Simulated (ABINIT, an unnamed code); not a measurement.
# CaO2 (I4/mmm): G0W0 with ABINIT, start to end

Aim: the G0W0 gap of CaO2 (I4/mmm) on PBEsol, step by step.

Program: ABINIT 10.8.3. Level of theory: PBEsol and many-body steps on it, plane waves. Results are calculated unless marked as measured.

## (1) Set-up

The structure is tetragonal, space group I4/mmm (No. 139). Conventional cell: a = 3.280 Å, b = 3.280 Å, c = 6.715 Å, α = 90.00°, β = 90.00°, γ = 90.00°. Ca has 10 O at 2.44 to 2.61 Å nearest. O has 1 O at 1.50 Å and 5 Ca at 2.44 to 2.61 Å nearest. Farther neighbours and most contacts between anions are not listed.

The cell and positions are those that the Materials Project relaxed with its own functionals (PBE, PBE+U or r2SCAN), kept fixed.

## (2) Ground state

This step: ABINIT 10.8.3; DFT, PBEsol, plane waves, norm-conserving pseudopotentials.

The ground-state density comes first.

The input, run.abi:

```
acell 3*1.0 Angstrom
rprim 
  -1.640122151100 1.640122151100 3.357568460000
  1.640122151100 -1.640122151100 3.357568460000
  1.640122151100 1.640122151100 -3.357568460000
ntypat 2
znucl 20 8
natom 3
typat 1 2 2
xred 
  0.500000000000 0.500000000000 0.000000000000
  0.887950980000 0.887950980000 0.000000000000
  0.112049020000 0.112049020000 0.000000000000
pp_dirpath "pseudos"
pseudos "Ca.upf, O.upf"
ecut 36
ngkpt 8 8 8
nshiftk 1
shiftk 0 0 0
kptopt 1
chksymbreak 0
nband 16
occopt 1
tolvrs 1e-10
nstep 60
prtwf 0
optforces 0
optstress 0
indata_prefix "in"
outdata_prefix "out"
tmpdata_prefix "tmp"
```

Command:

```console
$ OMP_NUM_THREADS=1 mpirun -n 4 abinit run.abi > log
```

Numbers of over 12 decimals in the logs are rounded to 6 here.

Log:

```text
.Version 10.8.3 of ABINIT. v10.8.2 released Aug 2026.

 Symmetries : space group I4/m m m (#139); Bravais tI (body-center tetrag.)
================================================================================
 Values of the parameters that define the memory need of the present run
     intxc =       0    ionmov =       0      iscf =       7    lmnmax =       6
     lnmax =       6     mgfft =      45  mpssoang =       3    mqgrid =    3001
     natom =       3  nloc_mem =       1    nspden =       1   nspinor =       1
    nsppol =       1      nsym =      16    n1xccc =    2501    ntypat =       2
    occopt =       1   xclevel =       2
-    mband =          16        mffmem =           1         mkmem =          15
       mpw =        2540          nfft =       91125          nkpt =          59
================================================================================
  Rough estimation (10% accuracy) of disk space for files :
================================================================================

--------------------------------------------------------------------------------
------------- Echo of variables that govern the present computation ------------
--------------------------------------------------------------------------------
 -outvars: echo values of preprocessed input variables --------
            acell      1.8897261259E+00  1.8897261259E+00  1.8897261259E+00 Bohr

      chksymbreak           0
             ecut      3.60000000E+01 Hartree
-          fftalg         312

              ixc     -116133
              kpt      0.00000000E+00  0.00000000E+00  0.00000000E+00
                       1.25000000E-01  0.00000000E+00  0.00000000E+00
                       2.50000000E-01  0.00000000E+00  0.00000000E+00
                       3.75000000E-01  0.00000000E+00  0.00000000E+00
                       5.00000000E-01  0.00000000E+00  0.00000000E+00
                       1.25000000E-01  1.25000000E-01  0.00000000E+00
                       2.50000000E-01  1.25000000E-01  0.00000000E+00
                       3.75000000E-01  1.25000000E-01  0.00000000E+00
                       5.00000000E-01  1.25000000E-01  0.00000000E+00
   [... 39 further rows ...]
                       5.00000000E-01  5.00000000E-01  2.50000000E-01
                      -3.75000000E-01  5.00000000E-01  2.50000000E-01
                       outvar_i_n : Printing only first  50 k-points.
         kptrlatt        8    0    0      0    8    0      0    0    8
          kptrlen      4.95901069E+01
P           mkmem          15
            natom           3
            nband          16
            ngfft          45      45      45
             nkpt          59
            nstep          60
             nsym          16
           ntypat           2
              occ      2.000000  2.000000  2.000000  2.000000  2.000000  2.000000
                       2.000000  2.000000  2.000000  2.000000  2.000000  0.000000
                       0.000000  0.000000  0.000000  0.000000
        optforces           0
        optstress           0
            prtwf           0
            rprim     -1.6401221511E+00  1.6401221511E+00  3.3575684600E+00
[...]
spgroup         139

           tolvrs      1.00000000E-10

             xred      5.0000000000E-01  5.0000000000E-01 -2.2178622564E-17
[...]
znucl       20.00000    8.00000

================================================================================

 chkinp: Checking input parameters for consistency.

================================================================================
== DATASET  1 ==================================================================
-   mpi_nproc: 4, omp_nthreads: 1 (-1 if OMP is not activated)

--- !DatasetInfo
iteration_state: {dtset: 1, }
dimensions: {natom: 3, nkpt: 59, mband: 16, nsppol: 1, nspinor: 1, nspden: 1, mpw: 2540, }
cutoff_energies: {ecut:  36.0, pawecutdg:  -1.0, }
electrons: {nelect:   2.20000000E+01, charge:   0.00000000E+00, occopt:   1.00000000E+00, tsmear:   1.00000000E-02, }

 Real(R)+Recip(G) space primitive vectors, cartesian coordinates (Bohr,Bohr^-1):
 R(1)= -3.0993817  3.0993817  6.3448848  G(1)=  0.0000000  0.1613225  0.0788036
 R(2)=  3.0993817 -3.0993817  6.3448848  G(2)=  0.1613225  0.0000000  0.0788036
 R(3)=  3.0993817  3.0993817 -6.3448848  G(3)=  0.1613225  0.1613225  0.0000000
 Unit cell volume ucvol=  2.4380009E+02 bohr^3
 Angles (23,13,12)=  1.32604999E+02  1.32604999E+02  6.92751587E+01 degrees

 getcut: wavevector=  0.0000  0.0000  0.0000  ngfft=  45  45  45
         ecut(hartree)=     36.000   => boxcut(ratio)=   2.11257

--- Pseudopotential description ------------------------------------------------
- Ca Generated using ONCVPSP code by D. R. Hamann
- 20.00000  10.00000  180301                  znucl, zion, pspdat
12 -116133 2 -1 1746                          pspcod,pspxc,lmax,lloc,mmax
     nproj     2     2     2
  pspatm : epsatm=   12.46101000
         --- l  ekb(1:nproj) -->
[...]
pspatm: atomic psp has been read  and splines computed

- O Generated using ONCVPSP code by D. R. Hamann
-  8.00000   6.00000  180301                  znucl, zion, pspdat
12 -116133 2 -1 936                           pspcod,pspxc,lmax,lloc,mmax
     nproj     2     2     1
  pspatm : epsatm=    6.22910120
         --- l  ekb(1:nproj) -->
[...]
2   -1.335834
 pspatm: atomic psp has been read  and splines computed

   5.48222673E+02                                ecore*ucvol(ha*bohr**3)
--------------------------------------------------------------------------------

_setup2: Arith. and geom. avg. npw (full set) are    2515.033    2515.018

================================================================================

--- !BeginCycle
iteration_state: {dtset: 1, }
solver: {iscf: 7, nstep: 60, nline: 4, wfoptalg: 0, }
tolerances: {tolvrs: 1.00E-10, }

     iter   Etot(hartree)      deltaE(h)  residm     vres2
 ETOT  1  -71.571912060407    -7.157E+01 1.334E-01 3.052E+02
 ETOT  2  -71.618391199345    -4.648E-02 3.365E-02 2.693E+02
 ETOT  3  -71.663197070828    -4.481E-02 6.020E-03 4.594E+00
 ETOT  4  -71.663747003735    -5.499E-04 4.076E-03 2.225E-01
 ETOT  5  -71.663773596229    -2.659E-05 3.663E-03 6.668E-03
 ETOT  6  -71.663774499765    -9.035E-07 2.758E-03 7.429E-05
 ETOT  7  -71.663774507231    -7.467E-09 2.722E-03 9.197E-07
 ETOT  8  -71.663774507374    -1.423E-10 1.472E-03 7.472E-08
 ETOT  9  -71.663774507388    -1.447E-11 1.443E-03 3.416E-09
 ETOT 10  -71.663774507388     2.416E-13 6.286E-04 1.678E-11

 At SCF step   10       vres2   =  1.68E-11 < tolvrs=  1.00E-10 =>converged.

--- !ResultsGS
iteration_state: {dtset: 1, }
comment   : Summary of ground state results
lattice_vectors:
- [ -3.0993817,   3.0993817,   6.3448848, ]
- [  3.0993817,  -3.0993817,   6.3448848, ]
- [  3.0993817,   3.0993817,  -6.3448848, ]
lattice_lengths: [   7.71167,    7.71167,    7.71167, ]
lattice_angles: [132.605, 132.605,  69.275, ] # degrees, (23, 13, 12)
lattice_volume:   2.4380009E+02
convergence: {deltae:  2.416E-13, res2:  1.678E-11, residm:  6.286E-04, diffor:  0.000E+00, }
etotal    :  -7.16637745E+01
entropy   :   0.00000000E+00
fermie    :   1.89947104E-01
cartesian_stress_tensor: null
pressure_GPa: null
xred      :
- [  5.0000E-01,   5.0000E-01,  -2.2179E-17, Ca]
- [  8.8795E-01,   8.8795E-01,  -3.9387E-17,  O]
- [  1.1205E-01,   1.1205E-01,  -4.9702E-18,  O]
cartesian_forces: null
force_length_stats: {min: null, max: null, mean: null, }

 Integrated electronic density in atomic spheres:
 ------------------------------------------------
 Atom  Sphere_radius  Integrated_density
[...]
2        2.00000          6.22291404
    3        2.00000          6.22291404
================================================================================

 ----iterations are completed or convergence reached----

 Mean square residual over all n,k,spin=   10.501E-06; max=  62.857E-05
 reduced coordinates (array xred) for    3 atoms
       0.500000000000      0.500000000000     -0.000000000000
       0.887950980000      0.887950980000     -0.000000000000
       0.112049020000      0.112049020000     -0.000000000000
 rms dE/dt=  0.0000E+00; max dE/dt=  0.0000E+00; dE/dt below (all hartree)
    1       0.000000000000      0.000000000000      0.000000000000
    2       0.000000000000      0.000000000000      0.000000000000
    3       0.000000000000      0.000000000000      0.000000000000

 cartesian coordinates (angstrom) at end:
    1     -0.000000    -0.000000     3.357568
    2     -0.000000     0.000000     5.962712
    3     -0.000000    -0.000000     0.752425
 length scales=  1.889726125908  1.889726125908  1.889726125908 bohr
              =  1.000000000000  1.000000000000  1.000000000000 angstroms
 prteigrs : about to open file out_EIG
 Fermi (or HOMO) energy (hartree) =   0.18995   Average Vxc (hartree)=  -0.40185
 Eigenvalues (hartree) for nkpt=  59  k points:
 kpt#   1, nband= 16, wtk=  0.00195, kpt=  0.0000  0.0000  0.0000 (reduced coord)
  -1.23725   -0.58574   -0.53953   -0.53718   -0.53718   -0.33263   -0.05978    0.06412
   0.06412    0.14768    0.14768    0.32297    0.35176    0.39461    0.44210    0.44607
 prteigrs : prtvol=0 or 1, do not print more k-points.

--- !EnergyTerms
iteration_state     : {dtset: 1, }
comment             : Components of total free energy in Hartree
kinetic             :  3.50881343186224E+01
hartree             :  1.47700985970115E+01
xc                  : -1.55127822716820E+01
Ewald energy        : -5.29632928566142E+01
psp_core            :  2.24865658192880E+00
local_psp           : -5.35443844515325E+01
non_local_psp       : -1.75020442512188E+00
total_energy        : -7.16637745073879E+01
total_energy_eV     : -1.95007064796542E+03
band_energy         : -6.87702255311096E+00

== END DATASET(S) ==============================================================
================================================================================

 -outvars: echo values of variables after computation  --------
           etotal     -7.1663774507E+01
            nband          16
             nkpt          59
          spgroup         139
 [... the other variables as echoed above ...]

 Calculation completed.
```

The job ended after 27 s (4 MPI ranks of Arm Neoverse V2, shared host; peak memory 0.34 GiB).

Numbers from this step:

| Property | Result |
| --- | --- |
| total energy | -1950.0706 eV |
| gap | 2.769 eV |
| k of the valence top | -0.375, 0.375, 0.375 |
| k of the conduction bottom | -0.375, -0.375, 0.375 |
| least direct gap | 2.930 eV |

The gap is indirect, with the least direct gap 0.16 eV higher.

(Continued in part 2 of 3.)

[Paths, hosts, dates, memory and timing lines, banners, echoed tables and standing remarks are left out of the program output.]

[Logs are printed without paths, hosts, clocks, repeated set-up lines and the standing remarks that a program may print on its own settings, such as how far it seeks lower states.]

[Runs of the session that timed out or met a known fault of the program may be left out.]

[Hosts, paths, dates, database ids (printed as entryN), source tags and the programs' standing remarks are cut or masked in the printed files.]

[G0W0 gaps are taken among the corrected bands and points alone; a level outside them can change the order at an edge.]

[Where the unnamed code stands beside ABINIT at settings called matched, ABINIT's density can come from a denser mesh and the files from another edition; pairs whose starting gaps differed by over 0.03 eV were left out, so agreement reads better than it is.]
